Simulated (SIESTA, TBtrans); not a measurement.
# Green-function transport: point contact of two Ag(111) tips, apexes (Ag and Ag) 3.28 Å apart as built, 3 x 3 cell (relaxed at zero bias, lead layers held), part 3 of 3

The experiment to be met: in break junctions of the monovalent metals, Ag among them, the last plateau before tunnelling lies close to 1 G0 and is taken as a one-atom contact (Quantum properties of atomic-sized conductors (review, 2002), arXiv cond-mat/0208239). A study of how the conductance of point contact of two Ag(111) tips, apexes (Ag and Ag) 3.28 Å apart as built, 3 x 3 cell (relaxed at zero bias, lead layers held) changes with the level of theory. The current runs along the third cell vector; the first and last atoms are layers of the leads.

SIESTA 5.4.2 and TBtrans 5.4.2; PBE, numerical atomic orbitals (SZP), PseudoDojo norm-conserving files converted to PSML; other levels are named step by step (the session's first sound run).

So far, transmission at the Fermi level: step 5 (T(E) at 0 V, case PBE, SZP, periodic) 0.610; step 7 (case basis SZ) 0.337. Also open channels of the lead: step 5 7.69.

## 8. Self-consistent junction, 0 V, case functional LDA

This step: LDA, numerical atomic orbitals (SZP), PseudoDojo norm-conserving files converted to PSML; periodic run of the junction (SIESTA 5.4.2).

Changed here: functional LDA. The functional moves the levels of the channel against the Fermi level. The electrode was run again at this level first.

The input, DEV.fdf:

```
SystemLabel DEV
NumberOfAtoms 71
NumberOfSpecies 1
%block ChemicalSpeciesLabel
  1 47 Ag
%endblock ChemicalSpeciesLabel
LatticeConstant 1.0 Ang
%block LatticeVectors
  8.803479 0.000000 0.000000
  4.401740 7.624037 0.000000
  0.000000 0.000000 27.000436
%endblock LatticeVectors
AtomicCoordinatesFormat Ang
%block AtomicCoordinatesAndAtomicSpecies
  0.000000 0.000000 1.198002 1
  1.467247 2.541346 1.198002 1
  2.934493 5.082691 1.198002 1
  2.934493 0.000000 1.198002 1
  4.401740 2.541346 1.198002 1
  5.868986 5.082691 1.198002 1
  5.868986 0.000000 1.198002 1
  7.336233 2.541346 1.198002 1
  8.803479 5.082691 1.198002 1
  1.467247 0.847115 3.594005 1
  2.934493 3.388461 3.594005 1
  4.401740 5.929806 3.594005 1
  4.401740 0.847115 3.594005 1
  5.868986 3.388461 3.594005 1
  7.336233 5.929806 3.594005 1
  7.336233 0.847115 3.594005 1
  8.803479 3.388461 3.594005 1
  10.270726 5.929806 3.594005 1
  2.934493 1.694230 5.990009 1
  4.401740 4.235576 5.990009 1
  5.868986 6.776922 5.990009 1
  5.868986 1.694230 5.990009 1
  7.336233 4.235576 5.990009 1
  8.803479 6.776922 5.990009 1
  8.803479 1.694230 5.990009 1
  10.270726 4.235576 5.990009 1
  11.737973 6.776922 5.990009 1
  4.461926 2.576097 8.184148 1
  7.276454 2.576005 8.184211 1
  5.869116 5.013593 8.184211 1
  5.868897 3.388408 10.397901 1
  5.868848 3.388383 14.206425 1
  4.467548 2.579340 16.420602 1
  7.269536 2.579524 16.420610 1
  5.868698 5.005842 16.420610 1
  2.934493 1.694230 18.614423 1
  4.401740 4.235576 18.614423 1
  5.868986 6.776922 18.614423 1
  5.868986 1.694230 18.614423 1
  7.336233 4.235576 18.614423 1
  8.803479 6.776922 18.614423 1
  8.803479 1.694230 18.614423 1
  10.270726 4.235576 18.614423 1
  11.737973 6.776922 18.614423 1
  0.000000 0.000000 21.010427 1
  1.467247 2.541346 21.010427 1
  2.934493 5.082691 21.010427 1
  2.934493 0.000000 21.010427 1
  4.401740 2.541346 21.010427 1
  5.868986 5.082691 21.010427 1
  5.868986 0.000000 21.010427 1
  7.336233 2.541346 21.010427 1
  8.803479 5.082691 21.010427 1
  1.467247 0.847115 23.406430 1
  2.934493 3.388461 23.406430 1
  4.401740 5.929806 23.406430 1
  4.401740 0.847115 23.406430 1
  5.868986 3.388461 23.406430 1
  7.336233 5.929806 23.406430 1
  7.336233 0.847115 23.406430 1
  8.803479 3.388461 23.406430 1
  10.270726 5.929806 23.406430 1
  2.934493 1.694230 25.802434 1
  4.401740 4.235576 25.802434 1
  5.868986 6.776922 25.802434 1
  5.868986 1.694230 25.802434 1
  7.336233 4.235576 25.802434 1
  8.803479 6.776922 25.802434 1
  8.803479 1.694230 25.802434 1
  10.270726 4.235576 25.802434 1
  11.737973 6.776922 25.802434 1
%endblock AtomicCoordinatesAndAtomicSpecies
XC.Functional LDA
XC.Authors PW92
PAO.BasisSize SZP
PAO.EnergyShift 0.01 Ry
PAO.SplitNorm 0.15
Mesh.Cutoff 250 Ry
ElectronicTemperature 300 K
Spin non-polarized
MaxSCFIterations 200
SCF.MustConverge true
SCF.DM.Tolerance 0.0001
SCF.H.Tolerance 0.001 eV
SCF.Mixer.Method Pulay
SCF.Mixer.Weight 0.05
SCF.Mixer.History 10
WriteMullikenPop 1
%block kgrid.MonkhorstPack
  3 0 0 0.0
  0 3 0 0.0
  0 0 1 0.0
%endblock kgrid.MonkhorstPack
%block TS.Elecs
  Left
  Right
%endblock TS.Elecs
%block TS.Elec.Left
  HS ELEC.TSHS
  chemical-potential Left
  semi-inf-direction -A3
  electrode-position 1
  bulk false
  Eta 0.0001 eV
  Out-of-core true
  tbt.Out-of-core false
%endblock TS.Elec.Left
%block TS.Elec.Right
  HS ELEC.TSHS
  chemical-potential Right
  semi-inf-direction +A3
  electrode-position end -1
  bulk false
  Eta 0.0001 eV
  Out-of-core true
  tbt.Out-of-core false
%endblock TS.Elec.Right
%block TS.ChemPots
  Left
  Right
%endblock TS.ChemPots
%block TS.ChemPot.Left
  mu V/2
  contour.eq
    begin
      C-Left
      T-Left
    end
%endblock TS.ChemPot.Left
%block TS.Contour.C-Left
  part circle
  from -110.0 eV + V/2 to -10 kT + V/2
  points 40
  method g-legendre
%endblock TS.Contour.C-Left
%block TS.Contour.T-Left
  part tail
  from prev to inf
  points 10
  method g-fermi
%endblock TS.Contour.T-Left
%block TS.ChemPot.Right
  mu -V/2
  contour.eq
    begin
      C-Right
      T-Right
    end
%endblock TS.ChemPot.Right
%block TS.Contour.C-Right
  part circle
  from -110.0 eV - V/2 to -10 kT - V/2
  points 40
  method g-legendre
%endblock TS.Contour.C-Right
%block TS.Contour.T-Right
  part tail
  from prev to inf
  points 10
  method g-fermi
%endblock TS.Contour.T-Right
TS.Elecs.Neglect.Principal true
TS.Contours.Eq.Pole 2.5 eV
%block TS.Contours.nEq
  neq
%endblock TS.Contours.nEq
%block TS.Contour.nEq.neq
  part line
  from -|V|/2 - 5 kT to |V|/2 + 5 kT
  delta 0.02 eV
  method mid-rule
%endblock TS.Contour.nEq.neq
SaveElectrostaticPotential true
DM.UseSaveDM true
SolutionMethod diagon
TS.HS.Save true
```

Run with:

```sh
> OMP_NUM_THREADS=1 mpirun -n 8 siesta DEV.fdf > lda.scf0.out
```

The program printed:

```text
[...]
initatomlists: Number of atoms, orbitals, and projectors:     71   923  1278
siesta: k-grid: Number of k-points = 5
Attempting to read DM from file... Failed...
InitMesh: MESH = 80 x 80 x 270 = 1728000
[...]
iscf     Eharris(eV)        E_KS(eV)     FreeEng(eV)     dDmax    Ef(eV) dHmax(eV)
[...]
scf:   19  -299310.825482  -299310.825481  -299310.857571  0.000094 -2.932250  0.001684
   scf:   20  -299310.825484  -299310.825483  -299310.857572  0.000009 -2.932324  0.001353
   scf:   21  -299310.825488  -299310.825485  -299310.857573  0.000014 -2.932448  0.001315
   scf:   22  -299310.825479  -299310.825482  -299310.857574  0.000023 -2.932542  0.000861
[...]
SCF Convergence by DM+H criterion
max |DM_out - DM_in|         :     0.0000226080
max |H_out - H_in|      (eV) :     0.0008614081
SCF cycle converged after 22 iterations
siesta:         Total = -299310.825482
siesta:         Fermi =      -2.932542
dhscf: Vacuum level (max, mean) =    1.185149    0.864229 eV
Job completed
```

Wall time 96 s (8 MPI ranks of Arm Neoverse V1, shared host); peak memory 1.9 GiB.

The largest force on an atom between the electrode layers is 0.90 eV/Å; atoms there that the relaxation held count too.

## 9. Transmission at zero bias, case functional LDA

This step: LDA, numerical atomic orbitals (SZP), PseudoDojo norm-conserving files converted to PSML; Hamiltonian of the periodic cell between leads' self-energies (TBtrans 5.4.2).

The input, TBT.fdf:

```
TS.Voltage 0 eV
TBT.HS DEV.TSHS
%block TBT.k
  4 0 0 0.0
  0 4 0 0.0
  0 0 1 0.0
%endblock TBT.k
%block TBT.Contour.line
  from -0.62 eV to 0.62 eV
  delta 0.04 eV
  method mid-rule
%endblock TBT.Contour.line
TBT.T.Bulk true
TBT.DOS.Gf true
TBT.T.Eig 5
TBT.Elecs.Eta 0.0001 eV
%include DEV.fdf
```

Run with:

```sh
> OMP_NUM_THREADS=1 mpirun -n 8 tbtrans TBT.fdf > lda.tbt0.out
```

The program printed:

```text
[set-up: chosen lines alone; mixer, timer, moment and ruler lines and repeats of a warning are left out throughout]
                           *  WELCOME TO TBtrans  *
reinit: Reading from file TBT.fdf
reinit: System Label: DEV
tbt: Number of transport k-points = 10
tbt: Electronic temperature (reference)             =  300.0000 K
tbt: No applied bias
tbt:           >> Electrodes <<
tbt: >> Left
tbt:   Chemical shift                               =    0.000000 eV
tbt:   Electronic temperature                       =  300.000000 K
[...]
tbt:   Electronic temperature                       =  300.000000 K
tbt:   Electrode self-energy imaginary Eta          =  0.1000E-03 eV
ts:              >> TBtrans contour <<
 Left principal cell is perfect!
 Right principal cell is perfect!
Region (17): [A]-device
  [ 28 -- 44 ]
  [ 1 -- 27 ]
  [ 28 -- 31 ]
  [ 45 -- 71 ]
  [ 32 -- 44 ]
Region (2): [TRI] device region
tbt: [memory] sum of electrode and sparse: 29.209 MB
tbt: Estimated file size of DEV.TBT.nc: 1.111 MB
[...]
Currents (ensure entire Fermi function window):
Left -> Right, V [V] / I [A]:  0.00000     V /  0.00000     A
Left -> Right, V [V] / P [W]:  0.00000     V /  0.00000     W
```

Run time: 3 min. Hardware: 8 MPI ranks; peak memory 0.79 GiB.

One spin. Table of transmission by energy, zero at the Fermi level:

```csv
energy (eV),transmission
-0.600,0.302
-0.560,0.320
-0.480,0.361
-0.440,0.384
-0.360,0.433
-0.320,0.469
-0.240,0.467
-0.200,0.490
-0.160,0.557
-0.080,0.549
-0.040,0.574
0.000,0.601
0.040,0.630
0.080,0.662
0.160,0.732
0.200,0.734
0.240,0.552
0.320,0.466
0.360,0.466
0.440,0.481
0.480,0.491
0.560,0.513
0.600,0.524
```

The conductance is 0.603 G0, 1.4 % under that of the case PBE, SZP, periodic. At the Fermi level one eigenchannel carries it, with T = 0.60 (means over the transverse mesh).

## 10. Levels compared

This step: transmission of one junction over levels of basis, functional and code, with cost (SIESTA post-processed).

The levels are set side by side. They share one geometry, unless a row names other leads, so they differ by the settings that each row names.

Times from shared hosts. Ladder, by row:

```csv
level,program,"T at E_F, sum over listed spins",conductance (G0),r.m.s. of T(E) from the first row,"core-minutes, all zero-bias steps"
"PBE, SZP, periodic",TBtrans,0.6098,0.6116,0,41.08
basis SZ,TBtrans,0.3374,0.3373,0.2049,18.58
functional LDA,TBtrans,0.6011,0.6028,0.00882,40.8
```

1e-10 stands for smaller values and for energies where a level's lead has no channel. Transmission against energy, zero at the Fermi level:

```csv
energy (eV),"PBE, SZP, periodic",basis SZ,functional LDA
-0.600,0.310,0.310,0.302
-0.560,0.328,0.314,0.320
-0.520,0.348,0.317,0.340
-0.480,0.370,0.320,0.361
-0.440,0.392,0.322,0.384
-0.400,0.416,0.324,0.408
-0.360,0.442,0.326,0.433
-0.320,0.477,0.328,0.469
-0.280,0.471,0.330,0.459
-0.240,0.475,0.331,0.467
-0.200,0.495,0.332,0.490
-0.160,0.542,0.334,0.557
-0.120,0.547,0.335,0.531
-0.080,0.559,0.336,0.549
-0.040,0.583,0.337,0.574
0.000,0.610,0.337,0.601
0.040,0.639,0.338,0.630
0.080,0.670,0.339,0.662
0.120,0.704,0.339,0.697
0.160,0.735,0.340,0.732
0.200,0.742,0.341,0.734
0.240,0.568,0.341,0.552
0.280,0.492,0.342,0.482
0.320,0.474,0.342,0.466
0.360,0.473,0.343,0.466
0.400,0.479,0.343,0.472
0.440,0.487,0.344,0.481
0.480,0.496,0.345,0.491
0.520,0.507,0.345,0.501
0.560,0.518,0.346,0.513
0.600,0.529,0.347,0.524
```

## 11. Summary of results

| Property | Result |
| --- | --- |
| conductance, PBE, SZP, periodic | 0.612 G₀ |
| conductance, basis SZ | 0.337 G₀ |
| conductance, functional LDA | 0.603 G₀ |
| largest force component left on a free atom in the relaxation shown, at its settings | 0.0480 eV/Å |

The conductance is 0.612 G0 by PBE, SZP, periodic and spans 0.337 (basis SZ) to 0.612 G0 (PBE, SZP, periodic) over the 3 levels of the ladder counted here; side tests aren't counted. So the choice matters moderately. Against the experiment, the case PBE, SZP, periodic gives 0.612 G0, which is lower; 0 of the 3 cases fall between 0.9 and 1.05 G0. A histogram averages over many geometries, of which this is one. Among rungs that give a conductance the cost spans 19 to 41 core-minutes on shared hosts, where costs within about 30 % count as alike and the number of cycles enters too; among the ladder's rungs the cheapest within 10 % of the conductance by PBE, SZP, periodic is functional LDA or PBE, SZP, periodic, a match at the Fermi level that need not hold over the whole curve. The lower face lies in the electrode layer itself, so the junction's own Hamiltonian is kept there and the leads enter by their self-energies alone. The transverse mesh and the energy step were not refined, so the conductance is not shown to be converged. After the relaxation the apexes stand 3.81 Å apart. Of the session's 11 records, 2 are not shown: repeated electrode runs and relaxations, cycles of the same form as earlier ones, some side tests of settings, or summaries that rest on unsound runs.

[Logs are printed without paths, hosts, clocks, repeated set-up lines and the standing remarks that a program may print on its own settings, such as how far it seeks lower states.]

[Hosts, paths, dates, database ids (printed as entryN), source tags and the programs' standing remarks are cut or masked in the printed files.]

[The hand estimate by Mott's formula is printed only where it lies within 25 % of the full integral.]
